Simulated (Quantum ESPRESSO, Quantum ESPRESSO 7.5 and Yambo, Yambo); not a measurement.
# Quasiparticle gap of FeS2 (Marcasite) in Yambo

How does a plane-wave GW calculation on FeS2 (Marcasite) run from the first input to the gap?

Method: PBE and many-body steps on it, plane waves, in Quantum ESPRESSO 7.5 and Yambo 5.3.0.

This is a report of a sequence of runs, with most program output left out.

The database entry behind the starting cell differs from later determinations by our own check (an axis about 0.6 % short against later determinations), so it need not match the best structure at ambient conditions.

## 1. The starting structure

Symmetry: Pnnm, No. 58, orthorhombic system. Conventional cell: a = 4.440 Å, b = 5.390 Å, c = 3.370 Å, α = 90.00°, β = 90.00°, γ = 90.00°. Nearest to Fe lie 6 S at 2.21 to 2.24 Å. Nearest to S lie 3 Fe at 2.21 to 2.24 Å and 1 S at 2.25 Å. Farther neighbours and most contacts between anions are not listed.

Structure file:

```cif
data_structure
_symmetry_space_group_name_H-M 'P 1'
_symmetry_Int_Tables_number 1
_cell_length_a 4.4400
_cell_length_b 5.3900
_cell_length_c 3.3700
_cell_angle_alpha 90.000
_cell_angle_beta 90.000
_cell_angle_gamma 90.000
_cell_volume 80.65
loop_
_atom_site_label
_atom_site_type_symbol
_atom_site_fract_x
_atom_site_fract_y
_atom_site_fract_z
_atom_site_occupancy
Fe1 Fe 0.00000 0.00000 0.00000 1
Fe2 Fe 0.50000 0.50000 0.50000 1
S3 S 0.20300 0.37500 0.00000 1
S4 S 0.29700 0.87500 0.50000 1
S5 S 0.79700 0.62500 0.00000 1
S6 S 0.70300 0.12500 0.50000 1
```

The cell and positions come from the Crystallography Open Database and are kept as given unless a step says otherwise.

## 2. Ground state

This step: Quantum ESPRESSO 7.5; DFT, PBE, plane waves, norm-conserving pseudopotentials.

The ground-state density comes first.

Input file pw.in:

```
&control
  calculation = 'scf'
  prefix = 'x'
  outdir = 'o'
  pseudo_dir = 'pseudo'
/
&system
  ibrav = 0
  nat = 6
  ntyp = 2
  ecutwfc = 82.0
  nbnd = 35
  force_symmorphic = .true.
/
&electrons
  conv_thr = 1e-10
  electron_maxstep = 80
  mixing_beta = 0.5
/
ATOMIC_SPECIES
  Fe 55.845 Fe.upf
  S 32.06 S.upf
CELL_PARAMETERS angstrom
  4.4400000000 0.0000000000 0.0000000000
  0.0000000000 5.3900000000 0.0000000000
  0.0000000000 0.0000000000 3.3700000000
ATOMIC_POSITIONS crystal
  Fe 0.0000000000 0.0000000000 0.0000000000
  Fe 0.5000000000 0.5000000000 0.5000000000
  S 0.2030000000 0.3750000000 0.0000000000
  S 0.2970000000 0.8750000000 0.5000000000
  S 0.7970000000 0.6250000000 0.0000000000
  S 0.7030000000 0.1250000000 0.5000000000
K_POINTS automatic
  6 4 6 0 0 0
```

On the command line:

```
$ OMP_NUM_THREADS=1 mpirun -n 16 pw.x -nk 8 -in pw.in > pw.out
```

Elapsed: 31 s, on 16 MPI ranks of Arm Neoverse V1, shared host; peak memory 1.2 GiB; 7.9 min of CPU time.

Numbers from this step:

```yaml
total_energy: -8025.4771 eV
gap: 0.8365 eV
k_of_the_valence_top: 0.3333, 0, 0.1667
k_of_the_conduction_bottom: 0, -0.5, -0.5
least_direct_gap: 1.128 eV
```

The gap is indirect, with the least direct gap 0.29 eV higher.

## 3. Bands along the symmetry lines

The cheap functional maps the bands first; the places of the edges decide which points the dearer methods must see.

Input file pw.in:

```
&control
  calculation = 'bands'
  prefix = 'x'
  outdir = 'o'
  pseudo_dir = 'pseudo'
/
&system
  ibrav = 0
  nat = 6
  ntyp = 2
  ecutwfc = 82.0
  nbnd = 34
  force_symmorphic = .true.
/
&electrons
  conv_thr = 1e-9
  electron_maxstep = 80
  diago_full_acc = .true.
  diago_thr_init = 5e-6
/
ATOMIC_SPECIES
  Fe 55.845 Fe.upf
  S 32.06 S.upf
CELL_PARAMETERS angstrom
  4.4400000000 0.0000000000 0.0000000000
  0.0000000000 5.3900000000 0.0000000000
  0.0000000000 0.0000000000 3.3700000000
ATOMIC_POSITIONS crystal
  Fe 0.0000000000 0.0000000000 0.0000000000
  Fe 0.5000000000 0.5000000000 0.5000000000
  S 0.2030000000 0.3750000000 0.0000000000
  S 0.2970000000 0.8750000000 0.5000000000
  S 0.7970000000 0.6250000000 0.0000000000
  S 0.7030000000 0.1250000000 0.5000000000
K_POINTS crystal
  100
  0.00000000 0.00000000 0.00000000 1
  0.06250000 0.00000000 0.00000000 1
  0.12500000 0.00000000 0.00000000 1
  0.18750000 0.00000000 0.00000000 1
  0.25000000 0.00000000 0.00000000 1
  0.31250000 0.00000000 0.00000000 1
  0.37500000 0.00000000 0.00000000 1
  0.43750000 0.00000000 0.00000000 1
  0.50000000 0.00000000 0.00000000 1
  0.50000000 0.06250000 0.00000000 1
  0.50000000 0.12500000 0.00000000 1
  0.50000000 0.18750000 0.00000000 1
  0.50000000 0.25000000 0.00000000 1
  0.50000000 0.31250000 0.00000000 1
  0.50000000 0.37500000 0.00000000 1
  0.50000000 0.43750000 0.00000000 1
  0.50000000 0.50000000 0.00000000 1
  0.43750000 0.50000000 0.00000000 1
  0.37500000 0.50000000 0.00000000 1
  0.31250000 0.50000000 0.00000000 1
  0.25000000 0.50000000 0.00000000 1
  0.18750000 0.50000000 0.00000000 1
  0.12500000 0.50000000 0.00000000 1
  0.06250000 0.50000000 0.00000000 1
  0.00000000 0.50000000 0.00000000 1
  0.00000000 0.43750000 0.00000000 1
  0.00000000 0.37500000 0.00000000 1
  0.00000000 0.31250000 0.00000000 1
  0.00000000 0.25000000 0.00000000 1
  0.00000000 0.18750000 0.00000000 1
  0.00000000 0.12500000 0.00000000 1
  0.00000000 0.06250000 0.00000000 1
  0.00000000 0.00000000 0.00000000 1
  0.00000000 0.00000000 0.06250000 1
  0.00000000 0.00000000 0.12500000 1
  0.00000000 0.00000000 0.18750000 1
  0.00000000 0.00000000 0.25000000 1
  0.00000000 0.00000000 0.31250000 1
  0.00000000 0.00000000 0.37500000 1
  0.00000000 0.00000000 0.43750000 1
  0.00000000 0.00000000 0.50000000 1
  0.06250000 0.00000000 0.50000000 1
  0.12500000 0.00000000 0.50000000 1
  0.18750000 0.00000000 0.50000000 1
  0.25000000 0.00000000 0.50000000 1
  0.31250000 0.00000000 0.50000000 1
  0.37500000 0.00000000 0.50000000 1
  0.43750000 0.00000000 0.50000000 1
  0.50000000 0.00000000 0.50000000 1
  0.50000000 0.06250000 0.50000000 1
  0.50000000 0.12500000 0.50000000 1
  0.50000000 0.18750000 0.50000000 1
  0.50000000 0.25000000 0.50000000 1
  0.50000000 0.31250000 0.50000000 1
  0.50000000 0.37500000 0.50000000 1
  0.50000000 0.43750000 0.50000000 1
  0.50000000 0.50000000 0.50000000 1
  0.43750000 0.50000000 0.50000000 1
  0.37500000 0.50000000 0.50000000 1
  0.31250000 0.50000000 0.50000000 1
  0.25000000 0.50000000 0.50000000 1
  0.18750000 0.50000000 0.50000000 1
  0.12500000 0.50000000 0.50000000 1
  0.06250000 0.50000000 0.50000000 1
  0.00000000 0.50000000 0.50000000 1
  0.00000000 0.43750000 0.50000000 1
  0.00000000 0.37500000 0.50000000 1
  0.00000000 0.31250000 0.50000000 1
  0.00000000 0.25000000 0.50000000 1
  0.00000000 0.18750000 0.50000000 1
  0.00000000 0.12500000 0.50000000 1
  0.00000000 0.06250000 0.50000000 1
  0.00000000 0.00000000 0.50000000 1
  0.50000000 0.00000000 0.00000000 1
  0.50000000 0.00000000 0.06250000 1
  0.50000000 0.00000000 0.12500000 1
  0.50000000 0.00000000 0.18750000 1
  0.50000000 0.00000000 0.25000000 1
  0.50000000 0.00000000 0.31250000 1
  0.50000000 0.00000000 0.37500000 1
  0.50000000 0.00000000 0.43750000 1
  0.50000000 0.00000000 0.50000000 1
  0.00000000 0.50000000 0.00000000 1
  0.00000000 0.50000000 0.06250000 1
  0.00000000 0.50000000 0.12500000 1
  0.00000000 0.50000000 0.18750000 1
  0.00000000 0.50000000 0.25000000 1
  0.00000000 0.50000000 0.31250000 1
  0.00000000 0.50000000 0.37500000 1
  0.00000000 0.50000000 0.43750000 1
  0.00000000 0.50000000 0.50000000 1
  0.50000000 0.50000000 0.00000000 1
  0.50000000 0.50000000 0.06250000 1
  0.50000000 0.50000000 0.12500000 1
  0.50000000 0.50000000 0.18750000 1
  0.50000000 0.50000000 0.25000000 1
  0.50000000 0.50000000 0.31250000 1
  0.50000000 0.50000000 0.37500000 1
  0.50000000 0.50000000 0.43750000 1
  0.50000000 0.50000000 0.50000000 1
```

On the command line:

```
$ OMP_NUM_THREADS=1 mpirun -n 16 pw.x -nk 16 -in pw.in > pw.out
```

The job ended after 11 s (16 MPI ranks; peak memory 1.3 GiB).

Numbers from this step:

- gap: 0.7870 eV
- k of the valence top: 0.4375, 0, 0
- k of the conduction bottom: 0, 0.5, 0.5
- least direct gap: 1.118 eV

The gap is 0.787 eV, −0.050 eV from the run before at this level.

The electronic bands at the labelled points (eV, zero at the top of the highest filled band):

```
    point  band 25  band 26  band 27  band 28  band 29  band 30  band 31  band 32
        Γ    -1.02    -0.84    -0.80    -0.55     1.11     1.37     2.63     3.03
  halfway    -0.90    -0.79    -0.79    -0.37     1.55     1.65     1.96     2.18
        X    -0.73    -0.73    -0.14    -0.14     1.73     1.73     1.81     1.81
  halfway    -0.87    -0.87    -0.48    -0.48     1.70     1.70     1.84     1.84
        S    -1.20    -1.20    -0.97    -0.97     1.33     1.33     1.92     1.92
  halfway    -0.89    -0.89    -0.51    -0.51     1.40     1.40     2.34     2.34
        Y    -0.89    -0.89    -0.36    -0.36     1.08     1.08     2.39     2.39
  halfway    -1.01    -0.78    -0.64    -0.54     1.04     1.21     2.59     2.75
        Γ    -1.02    -0.84    -0.80    -0.55     1.11     1.37     2.63     3.03
  halfway    -1.04    -1.00    -0.19    -0.07     1.53     1.57     1.60     2.42
        Z    -0.96    -0.96    -0.41    -0.41     1.42     1.42     1.63     1.63
  halfway    -0.89    -0.89    -0.37    -0.37     1.25     1.25     1.74     1.74
        U    -0.83    -0.83    -0.35    -0.35     1.46     1.46     1.82     1.82
  halfway    -0.95    -0.95    -0.35    -0.35     1.51     1.51     1.73     1.73
        R    -0.67    -0.67    -0.37    -0.37     1.53     1.53     2.04     2.04
  halfway    -1.14    -1.14    -0.38    -0.38     1.15     1.15     2.21     2.21
        T    -1.50    -1.50    -0.38    -0.38     0.79     0.79     2.17     2.17
  halfway    -1.05    -1.05    -0.40    -0.40     1.04     1.04     2.01     2.01
        Z    -0.96    -0.96    -0.41    -0.41     1.42     1.42     1.63     1.63
jump to X    -0.73    -0.73    -0.14    -0.14     1.73     1.73     1.81     1.81
  halfway    -0.94    -0.94    -0.27    -0.27     1.01     1.01     2.14     2.14
        U    -0.83    -0.83    -0.35    -0.35     1.46     1.46     1.82     1.82
jump to Y    -0.89    -0.89    -0.36    -0.36     1.08     1.08     2.39     2.39
  halfway    -0.99    -0.99    -0.05    -0.05     1.30     1.30     1.89     1.89
        T    -1.50    -1.50    -0.38    -0.38     0.79     0.79     2.17     2.17
jump to S    -1.20    -1.20    -0.97    -0.97     1.33     1.33     1.92     1.92
```

## 4. Empty states on the mesh, 4×2×4 mesh, 545 bands

The sums over transitions need many empty states on a uniform mesh; this step solves for them.

Input file pw.in:

```
&control
  calculation = 'nscf'
  prefix = 'x'
  outdir = 'o'
  pseudo_dir = 'pseudo'
/
&system
  ibrav = 0
  nat = 6
  ntyp = 2
  ecutwfc = 82.0
  nbnd = 545
  force_symmorphic = .true.
/
&electrons
  conv_thr = 1e-9
  electron_maxstep = 80
  diago_full_acc = .true.
  diago_thr_init = 5e-6
/
ATOMIC_SPECIES
  Fe 55.845 Fe.upf
  S 32.06 S.upf
CELL_PARAMETERS angstrom
  4.4400000000 0.0000000000 0.0000000000
  0.0000000000 5.3900000000 0.0000000000
  0.0000000000 0.0000000000 3.3700000000
ATOMIC_POSITIONS crystal
  Fe 0.0000000000 0.0000000000 0.0000000000
  Fe 0.5000000000 0.5000000000 0.5000000000
  S 0.2030000000 0.3750000000 0.0000000000
  S 0.2970000000 0.8750000000 0.5000000000
  S 0.7970000000 0.6250000000 0.0000000000
  S 0.7030000000 0.1250000000 0.5000000000
K_POINTS automatic
  4 2 4 0 0 0
```

On the command line:

```
$ OMP_NUM_THREADS=1 mpirun -n 16 pw.x -nk 4 -in pw.in > pw.out
```

It took 4.3 min on 16 MPI ranks; peak memory 2.8 GiB; 64 min of CPU time.

Numbers from this step:

```
gap                                                           : 0.8286 eV
k of the valence top                                          : 0.25, 0, 0.25
k of the conduction bottom                                    : 0, -0.5, -0.5
least direct gap                                              : 1.171 eV
k points computed                                             : 18
lowest point of the top converged band, above the valence top : 181.5398 eV
```

On this mesh the gap is 0.829 eV.

## 5. Conversion and set-up

This step: Yambo 5.3.0; conversion and set-up on PBE, plane waves, norm-conserving pseudopotentials.

The states are converted to the many-body program's format and the q mesh is built.

On the command line:

```
$ (cd o/x.save; p2y > p2y.log; mv SAVE ../..); yambo > setup.log
```

## 6. Screening and self-energy, 4×2×4 mesh, 545 bands, screening to 217.7 eV

Now the one-shot GW correction: screening in the RPA, then the self-energy of the levels asked for.

This step: G0W0 on PBE, plane waves, norm-conserving pseudopotentials.

Input file gw3.in:

```
HF_and_locXC
gw0
dyson
ppa
em1d
rim_cut
RandQpts= 1000000
RandGvec= 1 RL
EXXRLvcs= 82 Ry
VXCRLvcs= 328 Ry
Chimod= "HARTREE"
% BndsRnXp
 1 | 545 |
%
NGsBlkXp= 16 Ry
% LongDrXp
 1 | 1 | 1 |
%
% GbndRnge
 1 | 545 |
%
DysSolver= "n"
ExtendOut
PPAPntXp= 27.21138 eV
% QPkrange
 8 | 8 | 27 | 30 |
 6 | 6 | 27 | 30 |
 1 | 1 | 27 | 30 |
%
```

On the command line:

```
$ OMP_NUM_THREADS=1 mpirun -n 16 yambo -F gw3.in -J gw3 -C gw3 > gw3.log
```

This step gave:

```yaml
g0w0_gap_on_the_points_computed: 0.3487 eV
starting_gap_on_the_mesh: 0.8286 eV
k_of_the_valence_top: 0.25, 0, 0.25
k_of_the_conduction_bottom: 0, 0, 0
least_direct_g0w0_gap_on_the_computed_points: 0.7573 eV
z_at_the_valence_top: 0.7208
z_at_the_conduction_bottom: 0.7834
```

The gap on the mesh goes from 0.83 eV to 0.35 eV, a correction of −0.48 eV.

Limits: finite bands, cutoff and mesh; no spin polarisation; d states lean on the start; coarse k mesh. v1 is the top filled band, c1 the lowest empty one. Levels before and after the correction, in eV, zero at the valence-band top of each column:

```
           conduction bottom  valence top
Kohn-Sham               0.83         0.00
     G0W0               0.35         0.00
```

```csv
,level,energy (eV)
Kohn-Sham,Γ v2,-0.758
Kohn-Sham,Γ v1,-0.508
Kohn-Sham,Γ c1,1.150
Kohn-Sham,Γ c2,1.414
Kohn-Sham,(0.25 0 0.25) v2,-0.202
Kohn-Sham,(0.25 0 0.25) v1,0.000
Kohn-Sham,(0.25 0 0.25) c1,1.298
Kohn-Sham,(0.25 0 0.25) c2,1.657
G0W0,Γ v2,-0.596
G0W0,Γ v1,-0.409
G0W0,Γ c1,0.349
G0W0,Γ c2,1.747
G0W0,(0.25 0 0.25) v2,-0.234
G0W0,(0.25 0 0.25) v1,0.000
G0W0,(0.25 0 0.25) c1,1.436
G0W0,(0.25 0 0.25) c2,1.753
```

## 7. Where the time went

Times are wall times on the hardware named with each run, good to a factor of about two.

| step | time | memory (GiB) |
| --- | --- | --- |
| ground state | 31 s | 1.2 |
| bands along the symmetry lines | 11 s | 1.3 |
| empty states on the mesh | 4.3 min | 2.8 |

## 8. Outcome

```json
{"PBE gap": "0.79 eV, indirect", "G0W0 gap on the mesh": "0.35 eV", "G0W0 gap over the zone (rigid shift)": "0.31 eV", "GW settings": "4×2×4 mesh, 545 bands, screening to 217.7 eV, Godby-Needs plasmon pole", "known limits": "not at the basis limit; no spin polarisation; d states lean on the start; coarse k mesh"}
```

What this shows: G0W0 moves the gap on the mesh from 0.83 eV to 0.35 eV (−0.48 eV), with Z of 0.72 and 0.78 at the edges. The mesh misses the band edges by 0.04 eV in all; a rigid shift gives 0.31 eV for the zone. Only 3 of the mesh's irreducible points were corrected, so a valley elsewhere could overtake. The dearest step here is «screening and self-energy». Bands and cutoff are finite, so the gap is not at the basis limit. The miss can reach some tenths of an eV and take either sign; the mesh is an error of its own. In the G0W0 run levels were corrected at 3 k points alone, so a gap called «on the mesh» is the least over those, and an edge elsewhere would be missed. The 4×2×4 mesh is coarse for this cell, which bears on the long-range parts of exchange and screening. The runs have no spin polarisation. For a closed low-spin shell that is the natural state; where a d or f shell is open it is a constraint, and the gap is then not the crystal's own. With d states at the gap, one-shot GW leans hard on its start.

[Paths, hosts, dates, memory and timing lines, banners, echoed tables and standing remarks are left out of the program output.]

[Logs are printed without paths, hosts, clocks, repeated set-up lines and the standing remarks that a program may print on its own settings, such as how far it seeks lower states.]

[Runs of the session that timed out or met a known fault of the program may be left out.]

[Hosts, paths, dates, database ids (printed as entryN), source tags and the programs' standing remarks are cut or masked in the printed files.]
